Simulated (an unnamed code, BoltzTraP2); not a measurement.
# Band extrema and thermoelectric coefficients of SrGaSnH, part 2 of 3

Wanted: the gap, valleys, effective masses and constant-relaxation-time transport of SrGaSnH.

unnamed code; DFT LDA, scalar-relativistic, plane waves, PAW.

So far, gap on the ground-state mesh (eV): step 2 (a first look on a coarse mesh) 0.244; step 3 (relaxing the structure, smearing width 0.01 eV) 0.476; step 5 (tighter thresholds) 0.476. The relaxed cell has a = 4.373, c = 4.934 Å (conventional setting).

## 6. Band mesh and path

A mesh of 18×18×12 points at fixed density shows where the extrema lie and feeds the interpolation.

Contents of input.yaml:

```yaml
crystal:
  lattice:
    - [4.3728923778, 0.0, 0.0]
    - [-2.1864461889, 3.7870358872, 0.0]
    - [0.0, 0.0, 4.933835676]
  atoms:
    - { symbol: Sr, position: [0.0, 0.0, -0.0020546998] }
    - { symbol: Ga, position: [0.6666666667, 0.3333333333, 0.5975381845] }
    - { symbol: Sn, position: [0.3333333333, 0.6666666667, 0.4483448277] }
    - { symbol: H, position: [0.6666666667, 0.3333333333, 0.9454716876] }
kpoints:
  mp_grid: { grid: [9, 9, 8] }
  band_path:
    path:
      - [[0.0, 0.0, 0.0], [0.5, 0.0, 0.0], [0.33333333, 0.33333333, 0.0], [0.0, 0.0, 0.0], [0.0, 0.0, 0.5], [0.5, 0.0, 0.5], [0.33333333, 0.33333333, 0.5], [0.0, 0.0, 0.5]]
      - [[0.5, 0.0, 0.5], [0.5, 0.0, 0.0]]
      - [[0.33333333, 0.33333333, 0.5], [0.33333333, 0.33333333, 0.0]]
    npoints: 8
hamiltonian:
  xc: lda
scf:
  occupations: { method: gaussian, width: 0.01 }
  n_extra_bands: 10
output:
  eigenvalues: true
  boltztrap: { nscf_kmesh: [18, 18, 12] }
checkpoint:
  read: start.run
  write: ck
  compress: false
  write_wavefunctions: false
  write_every: 100000
```

Command:

```
> dft run input.yaml --threads 2 --pin off --max-ram 5120MiB --backend cpu --events-out ev --progress --plain --runs-dir out
```

Numbers of over 12 decimals in the logs are rounded to 6 here.

The program printed:

```text
[...]
Crystal: 4 atoms, lattice volume = 81.706 Å³
Basis set: ecut = 420 eV, 1583 PW (Γ)
Bands: 29, of which v1, the nominal top of the filled ones, is band 19 counted from 1 (18 counted from 0)
Symmetry: 6 space group operations
[...]
k-points: 81 of 648 (time reversal used)
[...]
Stability of the state it starts from, as read at its close in the unpolarized treatment: not read negative (Ritz values of 1 − χ₀K, real part plus size of imaginary part, from 3.5 to 4.8, by its mixing steps under the symmetry group of the SCF that read it)
[...]
SCF iter   3: F=-13048.587747 eV  HF=-13048.587747 eV  |F-HF|=1.79e-9  |Δ(HF+E_count)|=   2.66e-9  Δρ=2.07e-6  dr2=1.71e-9  ethr=1.37e-11  ⟨swp⟩=1.0  Hψ=6033  notcnv=0
SCF 1 converged in 3 iterations: F = -13048.587747 eV  dr2 = 1.71e-9
[...]
NSCF: frozen V_eff on 75 k-points
[...]
SCF converged after 3 iterations
Free energy (F): -13048.587747 eV
[...]
Internal energy: -13048.587747 eV  (E = F + TS)
E sigma→0 (E₀):  -13048.587747 eV
Fermi energy:    9.467050 eV
[...]
--- Band table (eV; the first three rows and the last of 81) ---
  k-point 0: bands = [... 15 lower, 4.4362, 7.3606, 8.4865, 8.4865, 10.0251, 12.3116, 12.3116, 12.6736, ... 6 higher]
  k-point 1: bands = [... 15 lower, 4.1262, 7.6149, 8.5618, 8.5618, 10.1405, 11.8441, 11.8441, 12.7456, ... 6 higher]
  k-point 2: bands = [... 15 lower, 3.4848, 8.1462, 8.7739, 8.7739, 10.3400, 11.2406, 11.2406, 12.4699, ... 6 higher]
  k-point 80: bands = [... 15 lower, 1.8985, 4.8459, 6.1495, 7.5912, 10.9596, 13.0503, 13.0654, 13.6507, ... 6 higher]
```

Elapsed: 20 s, on 2 threads of Intel Xeon 6975P-C (Granite Rapids), shared host; peak memory 0.73 GiB; 40 s of CPU time.

Electronic bands along the path, in eV, zero at the Fermi level of the run; v1 is the highest filled band, c1 the lowest empty one:

```csv
point,v3,v2,v1,c1,c2,c3,c4
Γ,-2.11,-0.98,-0.98,0.56,2.85,2.85,3.21
halfway,-2.99,-1.68,-1.48,0.69,2.39,2.62,2.76
M,-3.61,-1.90,-1.30,0.25,1.31,2.44,2.59
halfway,-3.73,-2.86,-1.23,0.60,1.69,2.75,3.71
K,-4.14,-3.14,-1.15,0.24,2.33,3.08,4.68
halfway,-3.00,-2.29,-1.58,1.49,1.92,2.27,3.11
Γ,-2.11,-0.98,-0.98,0.56,2.85,2.85,3.21
halfway,-1.32,-0.69,-0.69,0.87,1.77,1.77,3.00
A,-0.38,-0.24,-0.24,0.45,1.08,1.08,2.29
halfway,-3.65,-1.62,-1.60,1.10,2.46,2.61,3.89
L,-4.75,-2.28,-2.23,1.11,2.62,3.94,4.22
halfway,-4.69,-2.90,-2.05,2.05,2.23,3.90,4.03
H,-4.62,-3.32,-1.88,1.49,3.58,3.60,4.18
halfway,-3.97,-2.25,-1.62,1.67,2.63,2.93,3.42
A,-0.38,-0.24,-0.24,0.45,1.08,1.08,2.29
jump to L,-4.75,-2.28,-2.23,1.11,2.62,3.94,4.22
halfway,-4.20,-2.10,-1.72,0.39,2.02,3.23,3.80
M,-3.61,-1.90,-1.30,0.25,1.31,2.44,2.59
jump to H,-4.62,-3.32,-1.88,1.49,3.58,3.60,4.18
halfway,-4.00,-3.77,-1.57,1.85,2.60,3.26,3.71
K,-4.14,-3.14,-1.15,0.24,2.33,3.08,4.68
```

On this path the gap is indirect, 0.48 eV, with the valence top at A and the conduction bottom at K. The least direct gap is 0.69 eV.

## 7. Search between mesh points

An extremum need not lie on a mesh point. Small steps around each candidate give slope and curvature, and a Newton step moves towards the true extremum.

input.yaml, the sections that differ from step 6:

```yaml
kpoints:
  mp_grid: { grid: [9, 9, 8] }
output:
  eigenvalues: true
  eigenstates:
    kpoints:
      - [0.0, 0.444444444, -0.166666667]
      - [0.032075015, 0.428406937, -0.166666667]
      - [0.0, 0.472222222, -0.166666667]
      - [0.0, 0.444444444, -0.130477152]
      - [0.022680461, 0.452746069, -0.166666667]
      - [0.022680461, 0.413462359, -0.166666667]
      - [0.022680461, 0.433104214, -0.141076815]
      - [0.022680461, 0.433104214, -0.192256518]
      - [0.0, 0.464086299, -0.141076815]
      - [0.0, 0.464086299, -0.192256518]
      - [-0.032075015, 0.460481952, -0.166666667]
      - [0.0, 0.416666667, -0.166666667]
      - [0.0, 0.444444444, -0.202856181]
      - [-0.022680461, 0.43614282, -0.166666667]
      - [-0.022680461, 0.47542653, -0.166666667]
      - [-0.022680461, 0.455784675, -0.192256518]
      - [-0.022680461, 0.455784675, -0.141076815]
      - [0.0, 0.424802589, -0.192256518]
      - [0.0, 0.424802589, -0.141076815]
# crystal, hamiltonian, scf, checkpoint: as in step 6
```

The program printed:

```text
[...]
Crystal: 4 atoms, lattice volume = 81.706 Å³
Basis set: ecut = 420 eV, 1583 PW (Γ)
Bands: 29, of which v1, the nominal top of the filled ones, is band 19 counted from 1 (18 counted from 0)
Symmetry: 6 space group operations
[...]
k-points: 81 of 648 (time reversal used)
[...]
SCF iter   3: F=-13048.587747 eV  HF=-13048.587747 eV  |F-HF|=1.79e-9  |Δ(HF+E_count)|=   2.66e-9  Δρ=2.07e-6  dr2=1.71e-9  ethr=1.37e-11  ⟨swp⟩=1.0  Hψ=6033  notcnv=0
SCF 1 converged in 3 iterations: F = -13048.587747 eV  dr2 = 1.71e-9
[...]
SCF converged after 3 iterations
Free energy (F): -13048.587747 eV
[...]
Internal energy: -13048.587747 eV  (E = F + TS)
E sigma→0 (E₀):  -13048.587747 eV
Fermi energy:    9.467050 eV
[...]
--- Band table (eV; the first three rows and the last of 81) ---
  k-point 0: bands = [... 15 lower, 4.4362, 7.3606, 8.4865, 8.4865, 10.0251, 12.3116, 12.3116, 12.6736, ... 6 higher]
  k-point 1: bands = [... 15 lower, 4.1262, 7.6149, 8.5618, 8.5618, 10.1405, 11.8441, 11.8441, 12.7456, ... 6 higher]
  k-point 2: bands = [... 15 lower, 3.4848, 8.1462, 8.7739, 8.7739, 10.3400, 11.2406, 11.2406, 12.4699, ... 6 higher]
  k-point 80: bands = [... 15 lower, 1.8985, 4.8459, 6.1495, 7.5912, 10.9596, 13.0503, 13.0654, 13.6507, ... 6 higher]
```

Elapsed: 5 s, on 2 threads; peak memory 0.49 GiB.

## 8. Locating the extrema

input.yaml, the sections that differ from step 7:

```yaml
output:
  eigenvalues: true
  eigenstates:
    kpoints:
      - [0.0, 0.433850247, -0.164630247]
      - [0.010691672, 0.428504412, -0.164630247]
      - [0.0, 0.443109507, -0.164630247]
      - [0.0, 0.433850247, -0.152567075]
      - [0.007560154, 0.436617456, -0.164630247]
      - [0.007560154, 0.423522886, -0.164630247]
      - [0.007560154, 0.430070171, -0.156100296]
      - [0.007560154, 0.430070171, -0.173160197]
      - [0.0, 0.440397532, -0.156100296]
      - [0.0, 0.440397532, -0.173160197]
      - [-0.010691672, 0.439196083, -0.164630247]
      - [0.0, 0.424590988, -0.164630247]
      - [0.0, 0.433850247, -0.176693418]
      - [-0.007560154, 0.431083039, -0.164630247]
      - [-0.007560154, 0.444177609, -0.164630247]
      - [-0.007560154, 0.437630324, -0.173160197]
      - [-0.007560154, 0.437630324, -0.156100296]
      - [0.0, 0.427302962, -0.173160197]
      - [0.0, 0.427302962, -0.156100296]
# crystal, kpoints, hamiltonian, scf, checkpoint: as in step 7
```

The program printed:

```text
[...]
Crystal: 4 atoms, lattice volume = 81.706 Å³
Basis set: ecut = 420 eV, 1583 PW (Γ)
Bands: 29, of which v1, the nominal top of the filled ones, is band 19 counted from 1 (18 counted from 0)
Symmetry: 6 space group operations
[...]
k-points: 81 of 648 (time reversal used)
[...]
--- Band table (eV; the first three rows and the last of 81) ---
  k-point 0: bands = [... 15 lower, 4.4362, 7.3606, 8.4865, 8.4865, 10.0251, 12.3116, 12.3116, 12.6736, ... 6 higher]
  k-point 1: bands = [... 15 lower, 4.1262, 7.6149, 8.5618, 8.5618, 10.1405, 11.8441, 11.8441, 12.7456, ... 6 higher]
  k-point 2: bands = [... 15 lower, 3.4848, 8.1462, 8.7739, 8.7739, 10.3400, 11.2406, 11.2406, 12.4699, ... 6 higher]
  k-point 80: bands = [... 15 lower, 1.8985, 4.8459, 6.1495, 7.5912, 10.9596, 13.0503, 13.0654, 13.6507, ... 6 higher]
[key lines of the parts left out:]
SCF converged after 3 iterations
Free energy (F): -13048.587747 eV
Fermi energy:    9.467050 eV
```

It took 5 s on 2 threads; peak memory 0.5 GiB; 9.7 s of CPU time.

## 9. Effective masses

The curvature is taken from levels at small steps around each extremum, in 13 directions and at two step lengths.

input.yaml, the sections that differ from step 8:

```yaml
output:
  eigenvalues: true
  eigenstates:
    kpoints:
      - [0.0, 0.433210575, -0.167816109]
      - [0.00556774, 0.430426705, -0.167816109]
      - [0.0, 0.438032379, -0.167816109]
      - [0.0, 0.433210575, -0.161534154]
      - [0.003936986, 0.434651612, -0.167816109]
      - [0.003936986, 0.427832551, -0.167816109]
      - [0.003936986, 0.431242082, -0.163374096]
      - [0.003936986, 0.431242082, -0.172258122]
      [... 204 more points cut here ...]
# crystal, kpoints, hamiltonian, scf, checkpoint: as in step 8
```

The program printed:

```text
[...]
Crystal: 4 atoms, lattice volume = 81.706 Å³
Basis set: ecut = 420 eV, 1583 PW (Γ)
Bands: 29, of which v1, the nominal top of the filled ones, is band 19 counted from 1 (18 counted from 0)
Symmetry: 6 space group operations
[...]
k-points: 81 of 648 (time reversal used)
[...]
SCF iter   3: F=-13048.587747 eV  HF=-13048.587747 eV  |F-HF|=1.79e-9  |Δ(HF+E_count)|=   2.66e-9  Δρ=2.07e-6  dr2=1.71e-9  ethr=1.37e-11  ⟨swp⟩=1.0  Hψ=6033  notcnv=0
SCF 1 converged in 3 iterations: F = -13048.587747 eV  dr2 = 1.71e-9
[...]
SCF converged after 3 iterations
Free energy (F): -13048.587747 eV
[...]
Internal energy: -13048.587747 eV  (E = F + TS)
E sigma→0 (E₀):  -13048.587747 eV
Fermi energy:    9.467050 eV
[...]
--- Band table (eV; the first three rows and the last of 81) ---
  k-point 0: bands = [... 15 lower, 4.4362, 7.3606, 8.4865, 8.4865, 10.0251, 12.3116, 12.3116, 12.6736, ... 6 higher]
  k-point 1: bands = [... 15 lower, 4.1262, 7.6149, 8.5618, 8.5618, 10.1405, 11.8441, 11.8441, 12.7456, ... 6 higher]
  k-point 2: bands = [... 15 lower, 3.4848, 8.1462, 8.7739, 8.7739, 10.3400, 11.2406, 11.2406, 12.4699, ... 6 higher]
  k-point 80: bands = [... 15 lower, 1.8985, 4.8459, 6.1495, 7.5912, 10.9596, 13.0503, 13.0654, 13.6507, ... 6 higher]
```

Run time: 12 s. Hardware: 2 threads; peak memory 0.58 GiB; 24 s of CPU time.

Numbers from this step:

| Item | Value |
| --- | --- |
| gap | 0.4629 eV |
| least direct gap at the extrema | 0.6854 eV |

Principal masses from central differences at 0.008 and 0.03 1/Å; none where several bands meet, where no mass tensor could be fitted or where the gap at the point is too small for a parabola. Band extrema:

```csv
band,point,k1,k2,k3,valleys in the zone,degeneracy,E - E_VBM (eV),direct gap there (eV),m1 (m_e),m2 (m_e),m3 (m_e),DOS mass of one valley (m_e),conductivity mass (m_e),non-parabolicity (1/eV)
conduction,"(0,0.43,-0.17)",0,0.4332,-0.1678,6,1,0.4629,1.52,0.0842,0.486,0.639,0.297,0.194,0.74
conduction,K,0.3333,0.3333,0,2,1,0.4777,1.387,0.175,0.459,0.46,0.333,0.298,-
conduction,A,0,0,-0.5,1,1,0.6854,0.6854,0.0335,0.0335,0.193,0.0601,0.0462,2
valence,A,0,0,-0.5,1,2,0,0.6854,-,-,-,-,-,-
```

Cartesian directions of the cell. Directional masses, by row:

```csv
band,point,branch from the edge,offset from the edge (eV),m along 100 (m_e),m along 010 (m_e),m along 001 (m_e),m along 110 (m_e),m along 101 (m_e),m along 011 (m_e),m along 111 (m_e)
conduction,"(0,0.43,-0.17)",1,0,0.0843,0.487,0.645,0.144,0.149,0.559,0.194
conduction,K,1,0,0.461,0.463,0.176,0.462,0.254,0.253,0.298
conduction,A,1,0,0.0335,0.0335,0.196,0.0335,0.057,0.0571,0.0461
valence,A,1,0,0.172,0.172,0.472,0.172,0.259,0.37,0.185
valence,A,2,0,0.0307,0.0307,0.472,0.0307,0.0572,0.0538,0.0461
```

The refined gap is 0.463 eV, 13 meV under the value on the ground-state mesh, which misses an extremum.

[end of part 2 of 3]

[Launcher and loader lines and one remark on files are left out of these logs.]

[Logs are printed without paths, hosts, clocks, repeated set-up lines and the standing remarks that a program may print on its own settings, such as how far it seeks lower states.]

[Hosts, paths, dates, database ids (printed as entryN), source tags and the programs' standing remarks are cut or masked in the printed files.]
